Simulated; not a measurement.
RbS3F (R3m):

```cif
data_structure
_symmetry_space_group_name_H-M 'R3m:H'
_symmetry_Int_Tables_number 160
_cell_length_a 6.8302
_cell_length_b 6.8302
_cell_length_c 9.6506
_cell_angle_alpha 90.000
_cell_angle_beta 90.000
_cell_angle_gamma 120.000
_cell_volume 389.90
loop_
_atom_site_label
_atom_site_type_symbol
_atom_site_symmetry_multiplicity
_atom_site_Wyckoff_symbol
_atom_site_fract_x
_atom_site_fract_y
_atom_site_fract_z
_atom_site_occupancy
Rb1 Rb 3 a 0.33333 0.66667 0.77112 1
S1 S 9 b 0.54068 0.77034 0.39570 1
F1 F 3 a 0.33333 0.66667 0.03622 1
```

Task: How large are the leading components of χ(2) far below the gap, by density functional theory with PBE, without spin-orbit coupling?

Result: By program:

```json
{"component": "xxy", "unnamed code, PBE, with local fields (pm/V)": "71.2"}
{"component": "xxz", "unnamed code, PBE, with local fields (pm/V)": "17.7"}
{"component": "yyy", "unnamed code, PBE, with local fields (pm/V)": "71.2"}
{"component": "yyz", "unnamed code, PBE, with local fields (pm/V)": "17.7"}
{"component": "zzz", "unnamed code, PBE, with local fields (pm/V)": "62.4"}
```

Sizes are given without sign. The space group R3m has no centre of inversion. A semilocal gap that is too small makes χ(2) too large.

Cells made by substitution are models, which may or may not match a known phase.

Run times and hardware (PBE, RbS3F, 5 atoms, k-mesh 5×5×5, cutoff 420 eV), all on 2 threads of Arm Neoverse V2, shared host:

| run | wall time |
| --- | --- |
| cell relaxation | 42 s |
| SCF and bands | 8.5 s |
| dielectric response | 3.3 min |

[Logs are printed without paths, hosts, clocks, repeated set-up lines and the standing remarks that a program may print on its own settings, such as how far it seeks lower states.]
